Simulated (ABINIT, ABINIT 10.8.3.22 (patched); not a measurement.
## NbAgO3 (Pm-3m): G0W0 on several meshes in ABINIT

How does the mesh move the gap of NbAgO3 (Pm-3m)?

Program: ABINIT 10.8.3.22 (patched build). Level of theory: LDA and many-body steps on it, plane waves. Results are calculated unless marked as measured.

## 1. The starting structure

The structure is cubic, space group Pm-3m (No. 221). The conventional cell has a = 4.024 Å, b = 4.024 Å, c = 4.024 Å, α = 90.00°, β = 90.00°, γ = 90.00°. Nb has 6 O at 2.01 Å nearest. Nearest to Ag lie 12 O at 2.85 Å. O has 2 Nb at 2.01 Å nearest. Farther neighbours and most contacts between anions are not listed.

The cell and positions are those that the Materials Project relaxed with its own functionals (PBE, PBE+U or r2SCAN), kept fixed.

## 2. Empty states on the mesh, 2×2×2 mesh, 142 bands

This step: ABINIT 10.8.3.22 (patched build); DFT, LDA, plane waves, norm-conserving pseudopotentials.

The sums over transitions need many empty states on a uniform mesh; this step solves for them.

run.abi reads:

```
acell 3*1.0 Angstrom
rprim 
  4.023986000000 0.000000000000 0.000000000000
  0.000000000000 4.023986000000 0.000000000000
  0.000000000000 0.000000000000 4.023986000000
ntypat 3
znucl 41 47 8
natom 5
typat 1 2 3 3 3
xred 
  0.000000000000 0.000000000000 0.000000000000
  0.500000000000 0.500000000000 0.500000000000
  0.500000000000 0.000000000000 0.000000000000
  0.000000000000 0.500000000000 0.000000000000
  0.000000000000 0.000000000000 0.500000000000
pp_dirpath "pseudos"
pseudos "Nb.upf, Ag.upf, O.upf"
ecut 39
ngkpt 2 2 2
nshiftk 1
shiftk 0 0 0
kptopt 1
chksymbreak 0
iscf -2
irdden 1
istwfk *1
nband 142
nbdbuf 12
tolwfr 1e-09
nstep 60
prtvol 0
indata_prefix "in"
outdata_prefix "out"
tmpdata_prefix "tmp"
```

Launch:

```console
abinit run.abi > log
```

Numbers of over 12 decimals in the logs are rounded to 6 here.

The program printed:

```text
.Version 10.8.3.22 of ABINIT. v10.8.2 released Aug 2026.

 Symmetries : space group Pm -3 m (#221); Bravais cP (primitive cubic)
[... echo of the input left out ...]
== DATASET  1 ==================================================================
-   mpi_nproc: 1, omp_nthreads: -1 (-1 if OMP is not activated)

--- !DatasetInfo
iteration_state: {dtset: 1, }
dimensions: {natom: 5, nkpt: 4, mband: 142, nsppol: 1, nspinor: 1, nspden: 1, mpw: 5137, }
cutoff_energies: {ecut:  39.0, pawecutdg:  -1.0, }
[...]
2.77790    2.81049    2.81049    2.82939    2.82939    2.82939    2.87855    2.87855
   2.87855    2.89746    2.89746    2.89746    2.97889    2.97889    2.97889    2.99970
   3.00274    3.00276    3.05434    3.05434    3.05882    3.06138
 prteigrs : prtvol=0 or 1, do not print more k-points.

== END DATASET(S) ==============================================================
================================================================================

 -outvars: echo values of variables after computation  --------
            nband         142
             nkpt           4
          spgroup         221
 [... the other variables as echoed above ...]

 Calculation completed.
```

Run time: 97 s. Hardware: 1 MPI rank of Arm Neoverse V1, shared host; peak memory 0.11 GiB.

This step gave:

| Property | Result |
| --- | --- |
| gap | 1.309 eV |
| k of the valence top | 0.5, 0.5, 0 |
| k of the conduction bottom | 0.5, 0, 0 |
| least direct gap | 1.513 eV |
| k points computed | 4 |
| lowest point of the top converged band, above the valence top | 70.6544 eV |

On this mesh the gap is 1.309 eV.

The density comes from a self-consistent run that is not shown.

## 3. Screening, 2×2×2 mesh, 68 bands, screening to 114.3 eV

The RPA dielectric matrix is built and inverted for each q.

This step: RPA screening on LDA, plane waves, norm-conserving pseudopotentials.

Edit run.abi of step 2 so:

```diff
@@ -23,10 +23,11 @@
 chksymbreak 0
-iscf -2
-irdden 1
 istwfk *1
-nband 142
-nbdbuf 12
-tolwfr 1e-09
-nstep 60
-prtvol 0
+occopt 1
+irdwfk 1
+optdriver 3
+nband 68
+ecuteps 4.2
+inclvkb 2
+awtr 1
+symchi 1
 indata_prefix "in"
```

Launch:

```console
abinit run.abi > log
```

The program printed:

```text
.Version 10.8.3.22 of ABINIT. v10.8.2 released Aug 2026.

 Symmetries : space group Pm -3 m (#221); Bravais cP (primitive cubic)
[... echo of the input left out ...]
== DATASET  1 ==================================================================
-   mpi_nproc: 1, omp_nthreads: -1 (-1 if OMP is not activated)

--- !DatasetInfo
iteration_state: {dtset: 1, }
dimensions: {natom: 5, nkpt: 4, mband: 68, nsppol: 1, nspinor: 1, nspden: 1, mpw: 5137, }
cutoff_energies: {ecut:  39.0, pawecutdg:  -1.0, }
electrons: {nelect:   5.00000000E+01, charge:   0.00000000E+00, occopt:   1.00000000E+00, tsmear:   1.00000000E-02, }

 SCREENING: Calculation of the susceptibility and dielectric matrices

 Based on a program developped by R.W. Godby, V. Olevano, G. Onida, and L. Reining.
 Incorporated in ABINIT by V. Olevano, G.-M. Rignanese, and M. Torrent.
.Using double precision arithmetic ; gwpc =  8

[... cell and pseudopotentials left out ...]
--------------------------------------------------------------------------------

 ==== K-mesh for the wavefunctions ====
 Number of points in the irreducible wedge :     4
[... list of points left out ...]
 Together with 48 symmetry operations and time-reversal symmetry
 yields     8 points in the full Brillouin Zone.

 ==== Q-mesh for the screening function ====
 Number of points in the irreducible wedge :     4
[... list of points left out ...]
 Together with 48 symmetry operations and time-reversal symmetry
 yields     8 points in the full Brillouin Zone.

 setmesh: FFT mesh size selected  =    30x   30x   30
          total number of points  =        27000

 vcoul_init : cutoff-mode = AUXILIARY_FUNCTION
 q-points for optical limit:   1
     1)      0.000010    0.000020    0.000030

- screening: taking advantage of time-reversal symmetry
- Maximum band index for partially occupied states nbvw = 25
- Remaining bands to be divided among processors   nbcw = 43
- Number of bands treated by each node ~43

 Number of electrons calculated from density =   50.0000; Expected =   50.0000
 average of density, n =  0.113711
 r_s =    1.2805
 omega_plasma =   32.5280 [eV]

 calculating chi0 at frequencies [eV] :
  1    0.000000E+00    0.000000E+00
  2    0.000000E+00    3.252802E+01

--------------------------------------------------------------------------------
  q-point number  1        q = ( 0.000000, 0.000000, 0.000000) [r.l.u.]
--------------------------------------------------------------------------------
[... chi0 elements left out ...]
 For q-point:  0.000010 0.000020 0.000030
  dielectric constant =  18.3047
  dielectric constant without local fields =  19.2326

  Average fulfillment of the sum rule on Im[epsilon] for q-point    1 :     35.82  [%]
[... wings left out ...]
  q-point number  2        q = ( 0.500000, 0.000000, 0.000000) [r.l.u.]
--------------------------------------------------------------------------------
[... chi0 elements left out ...]
  Average fulfillment of the sum rule on Im[epsilon] for q-point    2 :     45.81  [%]

 [... 2 further q-points ...]
```

The job ended after 24 s (1 MPI rank; peak memory 0.23 GiB).

Numbers from this step:

```yaml
eps_infinity_with_local_fields_on_this_mesh_along_the_program_s_q_direction: 18.30
the_same_without_local_fields: 19.23
plasma_frequency: 32.53 eV
plane_waves_in_the_screening_matrix: 179
```

Local fields lower ε∞ by 5 %. On a Γ-centred mesh this coarse the value itself is usually too large, while a short band sum pulls it down.

## 4. 2×2×2

The self-energy is evaluated for the states that the input lists, and the levels follow from it, in one-shot runs by the linearised quasiparticle equation.

This step: G0W0 on LDA, plane waves, norm-conserving pseudopotentials.

Edit run.abi of step 3 so:

```diff
@@ -26,8 +26,19 @@
 irdwfk 1
-optdriver 3
+optdriver 4
 nband 68
+gwcalctyp 0
+ecutsigx 39
+symsigma 1
+nkptgw 3
+kptgw 
+  0.5000000000 0.5000000000 0.0000000000
+  0.5000000000 0.0000000000 0.0000000000
+  0.0000000000 0.0000000000 0.0000000000
+bdgw 
+  23 27
+  24 28
+  23 28
 ecuteps 4.2
-inclvkb 2
-awtr 1
-symchi 1
+irdscr 1
+ppmodel 1
 indata_prefix "in"
```

Launch:

```console
abinit run.abi > log
```

The program printed:

```text
.Version 10.8.3.22 of ABINIT. v10.8.2 released Aug 2026.

 Symmetries : space group Pm -3 m (#221); Bravais cP (primitive cubic)
[... echo of the input left out ...]
== DATASET  1 ==================================================================
-   mpi_nproc: 1, omp_nthreads: -1 (-1 if OMP is not activated)

--- !DatasetInfo
iteration_state: {dtset: 1, }
dimensions: {natom: 5, nkpt: 4, mband: 68, nsppol: 1, nspinor: 1, nspden: 1, mpw: 5137, }
cutoff_energies: {ecut:  39.0, pawecutdg:  -1.0, }
electrons: {nelect:   5.00000000E+01, charge:   0.00000000E+00, occopt:   1.00000000E+00, tsmear:   1.00000000E-02, }

 SIGMA: Calculation of the GW corrections

 Based on a program developped by R.W. Godby, V. Olevano, G. Onida, and L. Reining.
 Incorporated in ABINIT by V. Olevano, G.-M. Rignanese, and M. Torrent.
.Using double precision arithmetic ; gwpc =  8

[... cell and pseudopotentials left out ...]
--------------------------------------------------------------------------------

 ==== K-mesh for the wavefunctions ====
 Number of points in the irreducible wedge :     4
[... list of points left out ...]
 Together with 48 symmetry operations and time-reversal symmetry
 yields     8 points in the full Brillouin Zone.

 ==== Q-mesh for screening function ====
 Number of points in the irreducible wedge :     4
[... list of points left out ...]
 Together with 48 symmetry operations and time-reversal symmetry
 yields     8 points in the full Brillouin Zone.

 vcoul_init : cutoff-mode = AUXILIARY_FUNCTION
 q-points for optical limit:   1
     1)      0.000010    0.000020    0.000030
 setmesh: FFT mesh size selected  =    45x   45x   45
          total number of points  =        91125

 Number of electrons calculated from density =   50.0000; Expected =   50.0000
 average of density, n =  0.113711
 r_s =    1.2805
 omega_plasma =   32.5280 [eV]

 === KS Band Gaps ===
  >>>> For spin  1
   Minimum direct gap =   1.5134 [eV], located at k-point      :   0.5000  0.0000  0.0000
   Fundamental gap    =   1.3087 [eV], Top of valence bands at :   0.5000  0.5000  0.0000
                                       Bottom of conduction at :   0.5000  0.0000  0.0000
 SIGMA fundamental parameters:
 PLASMON POLE MODEL  1
 number of plane-waves for SigmaX                 5137
 number of plane-waves for SigmaC and W            179
 number of plane-waves for wavefunctions          5137
 number of bands                                    68
 number of independent spin polarizations            1
 number of spinorial components                      1
 number of k-points in IBZ                           4
 number of q-points in IBZ                           4
 number of symmetry operations                      48
 number of k-points in BZ                            8
 number of q-points in BZ                            8
 number of frequencies for dSigma/dE                 9
 frequency step for dSigma/dE [eV]                0.25
 number of omega for Sigma on real axis              0
 max omega for Sigma on real axis  [eV]           0.00
 zcut for avoiding poles [eV]                     0.10

 EPSILON^-1 parameters (SCR file):
 dimension of the eps^-1 matrix on file            179
 dimension of the eps^-1 matrix used               179
 number of plane-waves for wavefunctions          5137
 number of bands                                    68
 number of q-points in IBZ                           4
 number of frequencies                               2
 number of real frequencies                          1
 number of imag frequencies                          1

 matrix elements of self-energy operator (all in [eV])

 Perturbative Calculation

--- !SelfEnergy_ee
iteration_state: {dtset: 1, }
kpoint     : [   0.500,    0.500,    0.000, ]
spin       : 1
KS_gap     :    3.797
QP_gap     :    5.032
Delta_QP_KS:    1.235
data: !SigmaeeData |
     Band     E0 <VxcDFT>   SigX SigC(E0)      Z dSigC/dE  Sig(E)    E-E0       E
       23   5.202 -23.628 -29.334   5.631   0.787  -0.271 -23.688  -0.059   5.143
       24   5.202 -23.628 -29.334   5.631   0.787  -0.271 -23.688  -0.059   5.143
       25   5.828 -21.234 -26.089   5.436   0.765  -0.308 -20.790   0.445   6.272
       26   9.625 -18.661 -12.514  -3.997   0.781  -0.281 -16.982   1.680  11.304
       27   9.625 -18.661 -12.514  -3.997   0.781  -0.281 -16.982   1.680  11.304

--- !SelfEnergy_ee
iteration_state: {dtset: 1, }
kpoint     : [   0.500,    0.000,    0.000, ]
spin       : 1
KS_gap     :    1.513
QP_gap     :    2.928
Delta_QP_KS:    1.414
data: !SigmaeeData |
     Band     E0 <VxcDFT>   SigX SigC(E0)      Z dSigC/dE  Sig(E)    E-E0       E
       24   5.623 -22.855 -28.360   5.689   0.777  -0.287 -22.712   0.143   5.766
[...]
--- !SelfEnergy_ee
iteration_state: {dtset: 1, }
kpoint     : [   0.000,    0.000,    0.000, ]
spin       : 1
KS_gap     :    2.559
QP_gap     :    3.641
Delta_QP_KS:    1.081
data: !SigmaeeData |
     Band     E0 <VxcDFT>   SigX SigC(E0)      Z dSigC/dE  Sig(E)    E-E0       E
[...]
26   7.287 -16.852 -10.956  -4.048   0.808  -0.238 -15.359   1.493   8.780
       27   7.287 -16.852 -10.956  -4.048   0.808  -0.238 -15.359   1.493   8.780
       28   7.287 -16.852 -10.956  -4.048   0.808  -0.238 -15.359   1.493   8.780

== END DATASET(S) ==============================================================
================================================================================

 -outvars: echo values of variables after computation  --------
           etotal      0.0000000000E+00
            nband          68
             nkpt           4
          spgroup         221
 [... the other variables as echoed above ...]

 Calculation completed.
```

The job ended after 16 s (1 MPI rank; peak memory 0.28 GiB).

Numbers from this step:

```yaml
g0w0_gap_on_the_points_computed: 2.421 eV
starting_gap_on_the_mesh: 1.309 eV
k_of_the_valence_top: 0.5, 0.5, 0
k_of_the_conduction_bottom: 0.5, 0, 0
z_at_the_valence_top: 0.765
z_at_the_conduction_bottom: 0.809
least_direct_g0w0_gap_on_the_computed_points: 2.927 eV
```

The gap on the mesh goes from 1.31 eV to 2.42 eV, a correction of +1.11 eV.

## 5. Empty states on the mesh, 4×4×4 mesh, 74 bands

This step: DFT, LDA, plane waves, norm-conserving pseudopotentials.

Edit run.abi of step 4 so:

```diff
@@ -18,3 +18,3 @@
 ecut 39
-ngkpt 2 2 2
+ngkpt 4 4 4
 nshiftk 1
@@ -23,22 +23,10 @@
 chksymbreak 0
+iscf -2
+irdden 1
 istwfk *1
-occopt 1
-irdwfk 1
-optdriver 4
-nband 68
-gwcalctyp 0
-ecutsigx 39
-symsigma 1
-nkptgw 3
-kptgw 
-  0.5000000000 0.5000000000 0.0000000000
-  0.5000000000 0.0000000000 0.0000000000
-  0.0000000000 0.0000000000 0.0000000000
-bdgw 
-  23 27
-  24 28
-  23 28
-ecuteps 4.2
-irdscr 1
-ppmodel 1
+nband 74
+nbdbuf 6
+tolwfr 1e-09
+nstep 60
+prtvol 0
 indata_prefix "in"
```

Launch:

```console
abinit run.abi > log
```

The program printed:

```text
.Version 10.8.3.22 of ABINIT. v10.8.2 released Aug 2026.

 Symmetries : space group Pm -3 m (#221); Bravais cP (primitive cubic)
[... echo of the input left out ...]
== DATASET  1 ==================================================================
-   mpi_nproc: 1, omp_nthreads: -1 (-1 if OMP is not activated)

--- !DatasetInfo
iteration_state: {dtset: 1, }
dimensions: {natom: 5, nkpt: 10, mband: 74, nsppol: 1, nspinor: 1, nspden: 1, mpw: 5137, }
cutoff_energies: {ecut:  39.0, pawecutdg:  -1.0, }
[...]
1.40846    1.40846    1.40846    1.51957    1.53404    1.53404    1.53404    1.53504
   1.53504    1.58735    1.58735    1.58735    1.60026    1.60201    1.72824    1.72824
   1.72824    1.80890
 prteigrs : prtvol=0 or 1, do not print more k-points.

== END DATASET(S) ==============================================================
================================================================================

 -outvars: echo values of variables after computation  --------
            nband          74
             nkpt          10
          spgroup         221
 [... the other variables as echoed above ...]

 Calculation completed.
```

The job ended after 86 s (1 MPI rank; peak memory 0.11 GiB).

Numbers from this step:

```
gap                                                           : 1.309 eV
k of the valence top                                          : 0.5, 0.5, 0
k of the conduction bottom                                    : 0.5, 0, 0
least direct gap                                              : 1.513 eV
k points computed                                             : 10
lowest point of the top converged band, above the valence top : 37.37 eV
```

On this mesh the gap is 1.309 eV.

## 6. Screening, 4×4×4 mesh, 68 bands, screening to 114.3 eV

This step: RPA screening on LDA, plane waves, norm-conserving pseudopotentials.

Edit run.abi of step 5 so:

```diff
@@ -23,10 +23,11 @@
 chksymbreak 0
-iscf -2
-irdden 1
 istwfk *1
-nband 74
-nbdbuf 6
-tolwfr 1e-09
-nstep 60
-prtvol 0
+occopt 1
+irdwfk 1
+optdriver 3
+nband 68
+ecuteps 4.2
+inclvkb 2
+awtr 1
+symchi 1
 indata_prefix "in"
```

Launch:

```console
abinit run.abi > log
```

The program printed:

```text
.Version 10.8.3.22 of ABINIT. v10.8.2 released Aug 2026.

 Symmetries : space group Pm -3 m (#221); Bravais cP (primitive cubic)
[... echo of the input left out ...]
== DATASET  1 ==================================================================
-   mpi_nproc: 1, omp_nthreads: -1 (-1 if OMP is not activated)

--- !DatasetInfo
iteration_state: {dtset: 1, }
dimensions: {natom: 5, nkpt: 10, mband: 68, nsppol: 1, nspinor: 1, nspden: 1, mpw: 5137, }
cutoff_energies: {ecut:  39.0, pawecutdg:  -1.0, }
electrons: {nelect:   5.00000000E+01, charge:   0.00000000E+00, occopt:   1.00000000E+00, tsmear:   1.00000000E-02, }

 SCREENING: Calculation of the susceptibility and dielectric matrices

 Based on a program developped by R.W. Godby, V. Olevano, G. Onida, and L. Reining.
 Incorporated in ABINIT by V. Olevano, G.-M. Rignanese, and M. Torrent.
.Using double precision arithmetic ; gwpc =  8

[... cell and pseudopotentials left out ...]
--------------------------------------------------------------------------------

 ==== K-mesh for the wavefunctions ====
 Number of points in the irreducible wedge :    10
[... list of points left out ...]
 Together with 48 symmetry operations and time-reversal symmetry
 yields    64 points in the full Brillouin Zone.

 ==== Q-mesh for the screening function ====
 Number of points in the irreducible wedge :    10
[... list of points left out ...]
 Together with 48 symmetry operations and time-reversal symmetry
 yields    64 points in the full Brillouin Zone.

 setmesh: FFT mesh size selected  =    30x   30x   30
          total number of points  =        27000

 vcoul_init : cutoff-mode = AUXILIARY_FUNCTION
 q-points for optical limit:   1
     1)      0.000010    0.000020    0.000030

- screening: taking advantage of time-reversal symmetry
- Maximum band index for partially occupied states nbvw = 25
- Remaining bands to be divided among processors   nbcw = 43
- Number of bands treated by each node ~43

 Number of electrons calculated from density =   50.0000; Expected =   50.0000
 average of density, n =  0.113711
 r_s =    1.2805
 omega_plasma =   32.5280 [eV]

 calculating chi0 at frequencies [eV] :
  1    0.000000E+00    0.000000E+00
  2    0.000000E+00    3.252802E+01

--------------------------------------------------------------------------------
  q-point number  1        q = ( 0.000000, 0.000000, 0.000000) [r.l.u.]
--------------------------------------------------------------------------------
[... chi0 elements left out ...]
 For q-point:  0.000010 0.000020 0.000030
  dielectric constant =   9.1215
  dielectric constant without local fields =   9.4853

  Average fulfillment of the sum rule on Im[epsilon] for q-point    1 :     36.14  [%]
[... wings left out ...]
  q-point number  2        q = ( 0.250000, 0.000000, 0.000000) [r.l.u.]
--------------------------------------------------------------------------------
[... chi0 elements left out ...]
  Average fulfillment of the sum rule on Im[epsilon] for q-point    2 :     52.80  [%]

 [... 8 further q-points ...]
```

Run time: 2.5 min. Hardware: 1 MPI rank; peak memory 0.47 GiB.

This step gave:

| Item | Value |
| --- | --- |
| ε∞ with local fields, on this mesh, along the program's q direction | 9.121 |
| the same without local fields | 9.485 |
| plasma frequency | 32.53 eV |
| plane waves in the screening matrix | 179 |

(Part 1 of 2 ends here.)

[Paths, hosts, dates, memory and timing lines, banners, echoed tables and standing remarks are left out of the program output.]

[Logs are printed without paths, hosts, clocks, repeated set-up lines and the standing remarks that a program may print on its own settings, such as how far it seeks lower states.]

[Runs of the session that timed out or met a known fault of the program may be left out.]

[Hosts, paths, dates, database ids (printed as entryN), source tags and the programs' standing remarks are cut or masked in the printed files.]

[G0W0 gaps are taken among the corrected bands and points alone; a level outside them can change the order at an edge.]

[Where the unnamed code stands beside ABINIT at settings called matched, ABINIT's density can come from a denser mesh and the files from another edition; pairs whose starting gaps differed by over 0.03 eV were left out, so agreement reads better than it is.]
